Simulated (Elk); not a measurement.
# Se: convergence and level of theory in optics

How far do the settings move the optical read-outs of Se?

Calculated with Elk 11.2.3 (patched build); DFT, PBE, all-electron APW+lo, Dirac cores, scalar-relativistic bands, independent-particle optical response without local fields.

## (1) Starting point

It takes space group P3_221 (No. 154, trigonal). Conventional cell: a = 4.355 Å, b = 4.355 Å, c = 4.949 Å, α = 90.00°, β = 90.00°, γ = 120.00°. Se has 2 Se at 2.32 Å nearest.

Structure file:

```cif
data_structure
_symmetry_space_group_name_H-M 'P3_221'
_symmetry_Int_Tables_number 154
_cell_length_a 4.3552
_cell_length_b 4.3552
_cell_length_c 4.9494
_cell_angle_alpha 90.000
_cell_angle_beta 90.000
_cell_angle_gamma 120.000
_cell_volume 81.30
loop_
_atom_site_label
_atom_site_type_symbol
_atom_site_symmetry_multiplicity
_atom_site_Wyckoff_symbol
_atom_site_fract_x
_atom_site_fract_y
_atom_site_fract_z
_atom_site_occupancy
Se1 Se 3 b 0.78300 0.78300 0.50000 1
```

## (2) Ground state

First the ground state: is it a metal or has it a gap?

This step: DFT, PBE, all-electron APW+lo, Dirac cores, scalar-relativistic bands, ground state (Elk 11.2.3 (patched build)).

File elk.in:

```
tasks
  0
  120

xctype
  20

nempty
  8

lorbcnd
  .true.

rgkmax
  7.0

swidth
  0.0018375

maxscl
  100

epsengy
  1e-05

sppath
  './'

avec
  8.2300785262 0.0000000000 0.0000000000
  -4.1150392631 7.1274570788 0.0000000000
  0.0000000000 0.0000000000 9.3531049675

atoms
  1
  'Se.in'
  3
  0.7830000000 0.7830000000 0.5000000000   0.000 0.000 0.000
  0.0000000000 0.2170000000 0.8333333333   0.000 0.000 0.000
  0.2170000000 0.0000000000 0.1666666667   0.000 0.000 0.000

ngridk
  5 5 4

vkloff
  0.2500 0.5000 0.6250
```

Launch:

```console
$ OMP_NUM_THREADS=2 elk
```

Numbers of over 12 decimals in the logs are rounded to 6 here.

Log:

```text
┌─────────────────────────┐
│ Elk code version 11.2.3 │
└─────────────────────────┘

All units are atomic (Hartree, Bohr, etc.)

┌─────────────────────────────────────────────────┐
│ Ground-state run starting from atomic densities │
└─────────────────────────────────────────────────┘

Lattice vectors :
   8.230078526       0.000000000       0.000000000
  -4.115039263       7.127457079       0.000000000
   0.000000000       0.000000000       9.353104968

Reciprocal lattice vectors :
  0.7634417202      0.4407732827      -0.000000000
[...]
interstitial                :    6.694361503
 muffin-tins (core leakage)
  species : 1 (Se)
[...]
atom 2                    :    31.76854617     (  0.2602776051E-03)
   atom 3                    :    31.76854617     (  0.2602776051E-03)
 total in muffin-tins        :    95.30563850
 total calculated charge     :    101.9988598
 total charge                :    102.0000000
 error                       :   0.1140170216E-02

┌──────────────────────────────┐
│ Self-consistent loop stopped │
└──────────────────────────────┘

Warning : core states of species 1 leak from the muffin-tin :   0.2602776051E-03

Wrote STATE.OUT
[key lines of the parts left out:]
total energy                :     -7290.6945352035
```

Elapsed: 2.3 min, on 2 threads of Arm Neoverse V2, shared host; peak memory 0.13 GiB; 4.6 min of CPU time.

Numbers from this step:

- total energy: -7291 Ha
- Fermi energy: 4.788 eV
- DOS at the Fermi level: 1.82e-6 states/eV/cell
- gap on the k-mesh: 1.402 eV
- direct gap on the mesh: 1.448 eV

There is a gap, 1.40 eV on this mesh (points off the mesh can give less), so no carriers' term is needed.

## (3) Independent particles

The spectrum is a sum over vertical transitions between filled and empty bands at the fixed density, so many empty bands are needed.

This step: DFT, PBE, all-electron APW+lo, Dirac cores, scalar-relativistic bands, independent-particle optical response without local fields (Elk 11.2.3 (patched build)).

Edit elk.in of step 2 so:

```diff
@@ -1,4 +1,7 @@
 tasks
-  0
-  120
+  121
+
+optcomp
+  1 1
+  3 3
 
@@ -17,9 +20,7 @@
 swidth
-  0.0018375
+  0.0110248
 
-maxscl
-  100
-
-epsengy
-  1e-05
+wplot
+  400 100 0
+  0.0 0.73499
```

Launch:

```console
$ OMP_NUM_THREADS=2 elk
```

Log:

```text
┌─────────────────────────────────┐
│ Elk code version 11.2.3 started │
└─────────────────────────────────┘

Info(readinput): the functional depends on the density's gradient
 muffin-tin radial points multiplied by    2.00000
 (not where nrmtscf is given)

┌────────────────────┐
│ Current task : 121 │
└────────────────────┘
Info(checkmt): changed muffin-tin radius of species 1 (Se) from   2.4000 to   2.1709

Info(findsymcrys): atomic basis shift (lattice) :
  0.2170000000      0.2170000000      0.5000000000
See GEOMETRY.OUT for new atomic positions

Info(dielectric):
 dielectric tensor written to EPSILON_ij.OUT
 optical conductivity written to SIGMA_ij.OUT
 for components
  i = 1, j = 1
  i = 3, j = 3

┌──────────────────┐
│ Elk code stopped │
└──────────────────┘
```

Run time: 0.98 s. Hardware: 2 threads; peak memory 0.04 GiB.

Read-outs, printed or worked out from the files:

* electronic dielectric constant ε∞, mean over x, y and z (by symmetry where fewer were run): 10.91

Sum at mesh points, not converged in k; values under the direct gap are tails of Lorentzian lines. Table of Im ε by photon energy; read off at these points:

```tsv
photon energy (eV)	E ∥ x	E ∥ z
0.00	0	0
0.50	0.316	0.483
1.00	0.980	1.35
1.50	3.39	4.21
2.00	4.44	7.42
2.50	5.67	12.7
3.00	9.08	21.9
3.10	9.33	22.6
3.15	9.31	22.7
3.50	7.98	19.7
4.00	7.21	14.0
4.50	6.02	8.32
5.00	4.45	6.04
5.50	3.87	5.83
6.00	3.63	4.97
6.50	3.87	6.06
7.00	4.42	7.39
7.50	4.54	6.96
8.00	5.23	5.44
8.10	5.25	5.15
8.50	5.24	4.09
9.00	4.89	3.25
9.50	4.35	2.43
10.00	3.79	1.74
10.50	3.71	1.59
11.00	3.63	1.51
11.50	2.93	1.29
12.00	2.52	1.11
12.50	2.07	1.01
13.00	1.57	0.908
13.50	1.34	0.854
14.00	1.11	0.694
14.50	0.960	0.576
15.00	0.905	0.572
15.50	0.828	0.567
16.00	0.721	0.530
16.50	0.674	0.509
17.00	0.588	0.469
17.50	0.507	0.445
18.00	0.481	0.402
18.50	0.433	0.341
19.00	0.367	0.287
19.50	0.323	0.258
```

## (4) RPA with local fields

Local fields let the induced charge screen the field inside the cell, which as a rule lowers ε, most along directions where the density is uneven.

This step: DFT, PBE, all-electron APW+lo, Dirac cores, scalar-relativistic bands, RPA, optical limit (Elk 11.2.3 (patched build)).

Edit elk.in of step 3 so:

```diff
@@ -1,3 +1,9 @@
 tasks
-  121
+  320
+
+fxctype
+  1
+
+gmaxrf
+  1.5
```

Launch:

```console
$ OMP_NUM_THREADS=2 elk
```

Log:

```text
┌─────────────────────────────────┐
│ Elk code version 11.2.3 started │
└─────────────────────────────────┘

Info(readinput): the functional depends on the density's gradient
 muffin-tin radial points multiplied by    2.00000
 (not where nrmtscf is given)

┌────────────────────┐
│ Current task : 320 │
└────────────────────┘
Info(checkmt): changed muffin-tin radius of species 1 (Se) from   2.4000 to   2.1709

Info(findsymcrys): atomic basis shift (lattice) :
  0.2170000000      0.2170000000      0.5000000000
See GEOMETRY.OUT for new atomic positions

Info(tddftlr):
 Dielectric tensor written to EPSILON_TDDFT_ij.OUT
 Inverse written to EPSINV_TDDFT_ij.OUT
 Macroscopic part written to EPSM_TDDFT_ij.OUT
 for components
  i = 1, j = 1
  i = 3, j = 3

 Faraday angle parameters Δδ and Δβ written to FARADAY.OUT
 MOKE Kerr angle written to KERR_TDDFT.OUT
 Magnetic linear dichroism (MLD) spectrum written to MLD.OUT

 Note that the q-vector is zero and therefore the head of the
 tensor is a 3 × 3 matrix and the wings are 3 × ngrf matrices

┌──────────────────┐
│ Elk code stopped │
└──────────────────┘
```

Elapsed: 34 s, on 2 threads; peak memory 0.07 GiB; 68 s of CPU time.

Read-outs, printed or worked out from the files:

* electronic dielectric constant ε∞, mean over x, y and z (by symmetry where fewer were run): 9.591

The runs together, line E ∥ x. The Im ε, E ∥ x by photon energy; read off at these points:

```tsv
photon energy (eV)	base run	RPA with local fields
0.00	0	-
0.50	0.316	0.279
1.00	0.980	0.872
1.50	3.39	3.05
2.00	4.44	4.12
2.50	5.67	5.14
3.00	9.08	7.86
3.10	9.33	8.02
3.50	7.98	6.69
4.00	7.21	5.82
4.50	6.02	4.57
5.00	4.45	3.15
5.50	3.87	2.42
6.00	3.63	1.89
6.50	3.87	1.79
7.00	4.42	2.03
7.50	4.54	2.21
8.00	5.23	2.72
8.10	5.25	2.81
8.50	5.24	3.02
9.00	4.89	2.90
9.50	4.35	3.15
10.00	3.79	3.41
10.50	3.71	3.18
11.00	3.63	3.37
11.50	2.93	3.19
12.00	2.52	2.79
12.50	2.07	2.63
13.00	1.57	2.15
13.50	1.34	1.82
14.00	1.11	1.59
14.50	0.960	1.32
15.00	0.905	1.17
15.50	0.828	1.07
16.00	0.721	0.937
16.50	0.674	0.838
17.00	0.588	0.770
17.50	0.507	0.692
18.00	0.481	0.652
18.50	0.433	0.685
19.00	0.367	0.681
19.50	0.323	0.596
```

ε∞ goes from 10.9 to 9.59, at about the same cost with the bands' step included (this step alone took 34 s, against 0.98 s).

## (5) ALDA kernel

ALDA on top of RPA lets exchange and correlation respond too.

This step: DFT, PBE, all-electron APW+lo, Dirac cores, scalar-relativistic bands, linear-response TDDFT with the ALDA kernel, optical limit (Elk 11.2.3 (patched build)).

Edit elk.in of step 4 so:

```diff
@@ -4,3 +4,3 @@
 fxctype
-  1
+  3
```

Launch:

```console
$ OMP_NUM_THREADS=2 elk
```

Log:

```text
┌─────────────────────────────────┐
│ Elk code version 11.2.3 started │
└─────────────────────────────────┘

Info(readinput): the functional depends on the density's gradient
 muffin-tin radial points multiplied by    2.00000
 (not where nrmtscf is given)

┌────────────────────┐
│ Current task : 320 │
└────────────────────┘
Info(checkmt): changed muffin-tin radius of species 1 (Se) from   2.4000 to   2.1709

Info(findsymcrys): atomic basis shift (lattice) :
  0.2170000000      0.2170000000      0.5000000000
See GEOMETRY.OUT for new atomic positions

Info(tddftlr):
 Dielectric tensor written to EPSILON_TDDFT_ij.OUT
 Inverse written to EPSINV_TDDFT_ij.OUT
 Macroscopic part written to EPSM_TDDFT_ij.OUT
 for components
  i = 1, j = 1
  i = 3, j = 3

 Faraday angle parameters Δδ and Δβ written to FARADAY.OUT
 MOKE Kerr angle written to KERR_TDDFT.OUT
 Magnetic linear dichroism (MLD) spectrum written to MLD.OUT

 Note that the q-vector is zero and therefore the head of the
 tensor is a 3 × 3 matrix and the wings are 3 × ngrf matrices

┌──────────────────┐
│ Elk code stopped │
└──────────────────┘
```

Wall time 34 s (2 threads); peak memory 0.07 GiB; 68 s of CPU time.

Numbers from this step:

| Item | Value |
| --- | --- |
| electronic dielectric constant ε∞, mean over x, y and z (by symmetry where fewer were run) | 9.899 |

The runs together, line E ∥ x. Table of Im ε, E ∥ x by photon energy; read off at these points:

```tsv
photon energy (eV)	RPA with local fields	ALDA kernel
1	0.872	0.876
2	4.12	4.10
3	7.86	7.92
4	5.82	5.99
5	3.15	3.26
6	1.89	2.02
7	2.03	2.24
8	2.72	3.09
9	2.90	3.38
10	3.41	4.01
11	3.37	3.90
12	2.79	2.97
13	2.15	2.14
14	1.59	1.57
15	1.17	1.15
16	0.937	0.900
17	0.770	0.751
18	0.652	0.649
19	0.681	0.580
```

Against “RPA with local fields”: ε∞ goes from 9.59 to 9.90, at about the same cost with the bands' step included (this step alone took 34 s, against 34 s).

The most distinct maxima of the Im ε, E ∥ x (RPA with local fields) lie at 3.10 and 9.95 eV, the highest at 3.10 eV. 

## (6) Scissors of 1 eV

A scissors shift moves all empty bands up rigidly, as a cheap stand-in for the quasiparticle correction.

This step: DFT, PBE, all-electron APW+lo, Dirac cores, scalar-relativistic bands, independent-particle optical response without local fields (Elk 11.2.3 (patched build)).

Edit elk.in of step 5 so:

```diff
@@ -1,9 +1,3 @@
 tasks
-  320
-
-fxctype
-  3
-
-gmaxrf
-  1.5
+  121
 
@@ -32,2 +26,5 @@
 
+scissor
+  0.036749
+
 sppath
```

Launch:

```console
$ OMP_NUM_THREADS=2 elk
```

Log:

```text
┌─────────────────────────────────┐
│ Elk code version 11.2.3 started │
└─────────────────────────────────┘

Info(readinput): the functional depends on the density's gradient
 muffin-tin radial points multiplied by    2.00000
 (not where nrmtscf is given)

┌────────────────────┐
│ Current task : 121 │
└────────────────────┘
Info(checkmt): changed muffin-tin radius of species 1 (Se) from   2.4000 to   2.1709

Info(findsymcrys): atomic basis shift (lattice) :
  0.2170000000      0.2170000000      0.5000000000
See GEOMETRY.OUT for new atomic positions

Info(dielectric):
 dielectric tensor written to EPSILON_ij.OUT
 optical conductivity written to SIGMA_ij.OUT
 for components
  i = 1, j = 1
  i = 3, j = 3

┌──────────────────┐
│ Elk code stopped │
└──────────────────┘
```

The job ended after 0.98 s (2 threads; peak memory 0.04 GiB; 1.9 s of CPU time).

Read-outs, printed or worked out from the files:

```
electronic dielectric constant ε∞, mean over x, y and z (by symmetry where fewer were run) : 8.739
```

The runs together, line E ∥ x. The Im ε, E ∥ x by photon energy; read off at these points:

```tsv
photon energy (eV)	base run	scissors of 1 eV
0.00	0	0
0.50	0.316	0.103
1.00	0.980	0.236
1.50	3.39	0.468
2.00	4.44	1.09
2.50	5.67	3.46
3.00	9.08	4.50
3.10	9.33	4.40
3.50	7.98	5.72
4.00	7.21	9.12
4.10	6.96	9.37
4.50	6.02	8.01
5.00	4.45	7.24
5.50	3.87	6.04
6.00	3.63	4.47
6.50	3.87	3.89
7.00	4.42	3.64
7.50	4.54	3.89
8.00	5.23	4.43
8.10	5.25	4.47
8.50	5.24	4.55
9.00	4.89	5.24
9.50	4.35	5.25
10.00	3.79	4.90
10.50	3.71	4.35
11.00	3.63	3.79
11.50	2.93	3.71
12.00	2.52	3.63
12.50	2.07	2.94
13.00	1.57	2.53
13.50	1.34	2.08
14.00	1.11	1.58
14.50	0.960	1.34
15.00	0.905	1.12
15.50	0.828	0.963
16.00	0.721	0.908
16.50	0.674	0.830
17.00	0.588	0.723
17.50	0.507	0.675
18.00	0.481	0.590
18.50	0.433	0.509
19.00	0.367	0.482
19.50	0.323	0.434
```

ε∞ goes from 10.9 to 8.74, at about the same cost with the bands' step included (this step alone took 0.98 s, against 0.98 s).

## (7) RPA-bootstrap kernel with scissors of 1.5 eV

The RPA-bootstrap kernel takes its long-range strength once from the RPA dielectric constant, with no iteration.

This step: DFT, PBE, all-electron APW+lo, Dirac cores, scalar-relativistic bands, linear-response TDDFT with the rbo kernel, optical limit (Elk 11.2.3 (patched build)).

Edit elk.in of step 6 so:

```diff
@@ -1,3 +1,9 @@
 tasks
-  121
+  320
+
+fxctype
+  212
+
+gmaxrf
+  1.5
 
@@ -27,3 +33,3 @@
 scissor
-  0.036749
+  0.055124
```

Launch:

```console
$ OMP_NUM_THREADS=2 elk
```

Log:

```text
┌─────────────────────────────────┐
│ Elk code version 11.2.3 started │
└─────────────────────────────────┘

Info(readinput): the functional depends on the density's gradient
 muffin-tin radial points multiplied by    2.00000
 (not where nrmtscf is given)

┌────────────────────┐
│ Current task : 320 │
└────────────────────┘
Info(checkmt): changed muffin-tin radius of species 1 (Se) from   2.4000 to   2.1709

Info(findsymcrys): atomic basis shift (lattice) :
  0.2170000000      0.2170000000      0.5000000000
See GEOMETRY.OUT for new atomic positions

Error(genvfxc): fxctype not defined : 212 0 0
```

Elapsed: 33 s, on 2 threads; peak memory 0.07 GiB.

The run ended with an error.

The program's message: “Error(genvfxc): fxctype not defined : 212 0 0”

## (8) One more variant

In this try the input is made faulty on purpose, to show what that does.

This step: DFT, PBE, all-electron APW+lo, Dirac cores, scalar-relativistic bands, linear-response TDDFT with the long-range kernel, α = -0.5, optical limit (Elk 11.2.3 (patched build)).

Edit elk.in of step 7 so:

```diff
@@ -4,3 +4,3 @@
 fxctype
-  212
+  200
 
@@ -12,2 +12,5 @@
   3 3
+
+fxclrc
+  -0.5 0.0
 
@@ -31,5 +34,2 @@
   0.0 0.73499
-
-scissor
-  0.055124
```

Launch:

```console
$ OMP_NUM_THREADS=2 elk
```

Log:

```text
┌─────────────────────────────────┐
│ Elk code version 11.2.3 started │
└─────────────────────────────────┘

Info(readinput): the functional depends on the density's gradient
 muffin-tin radial points multiplied by    2.00000
 (not where nrmtscf is given)

Info(elk): several copies of Elk may be running in this path
(this could be intentional, or result from a previous crash,
 or arise from an incorrect MPI compilation)

┌────────────────────┐
│ Current task : 320 │
└────────────────────┘
Info(checkmt): changed muffin-tin radius of species 1 (Se) from   2.4000 to   2.1709

Info(findsymcrys): atomic basis shift (lattice) :
  0.2170000000      0.2170000000      0.5000000000
See GEOMETRY.OUT for new atomic positions

Info(tddftlr):
 Dielectric tensor written to EPSILON_TDDFT_ij.OUT
 Inverse written to EPSINV_TDDFT_ij.OUT
 Macroscopic part written to EPSM_TDDFT_ij.OUT
 for components
  i = 1, j = 1
  i = 3, j = 3

 Faraday angle parameters Δδ and Δβ written to FARADAY.OUT
 MOKE Kerr angle written to KERR_TDDFT.OUT
 Magnetic linear dichroism (MLD) spectrum written to MLD.OUT

 Note that the q-vector is zero and therefore the head of the
 tensor is a 3 × 3 matrix and the wings are 3 × ngrf matrices

┌──────────────────┐
│ Elk code stopped │
└──────────────────┘
```

It took 34 s on 2 threads; peak memory 0.07 GiB.

The run finished. A setting was moved off its sound value on purpose, so it serves as a test and not as the result.

The fault put into the input: the long-range parameter typed with the wrong sign, so that it repels.

The cure is a positive α.

The yardstick is the run “RPA with local fields”.

ε∞ goes from 9.59 to 7.29, at about the same cost with the bands' step included (this step alone took 34 s, against 34 s).

The runs together, line E ∥ x. The Im ε, E ∥ x by photon energy; read off at these points:

```tsv
photon energy (eV)	sound run	this run
0.50	0.279	0.171
1.00	0.872	0.511
1.50	3.05	1.73
2.00	4.12	2.53
2.50	5.14	3.05
3.00	7.86	5.18
3.10	8.02	5.59
3.25	7.70	5.87
3.50	6.69	5.55
4.00	5.82	5.31
4.50	4.57	4.55
5.00	3.15	3.22
5.50	2.42	2.40
6.00	1.89	1.81
6.50	1.79	1.64
7.00	2.03	1.82
7.50	2.21	1.95
8.00	2.72	2.38
8.50	3.02	2.71
9.00	2.90	2.65
9.50	3.15	2.87
10.00	3.41	3.22
10.50	3.18	3.08
11.00	3.37	3.32
11.20	3.38	3.42
11.50	3.19	3.33
12.00	2.79	2.98
12.50	2.63	2.87
13.00	2.15	2.41
13.50	1.82	2.03
14.00	1.59	1.78
14.50	1.32	1.48
15.00	1.17	1.29
15.50	1.07	1.18
16.00	0.937	1.03
16.50	0.838	0.915
17.00	0.770	0.838
17.50	0.692	0.747
18.00	0.652	0.696
18.50	0.685	0.728
19.00	0.681	0.731
19.50	0.596	0.645
```

(Continued in part 2 of 2.)

[Machine, clock and banner lines and Python warnings are left out of the logs.]

[Logs are printed without paths, hosts, clocks, repeated set-up lines and the standing remarks that a program may print on its own settings, such as how far it seeks lower states.]

[Hosts, paths, dates, database ids (printed as entryN), source tags and the programs' standing remarks are cut or masked in the printed files.]
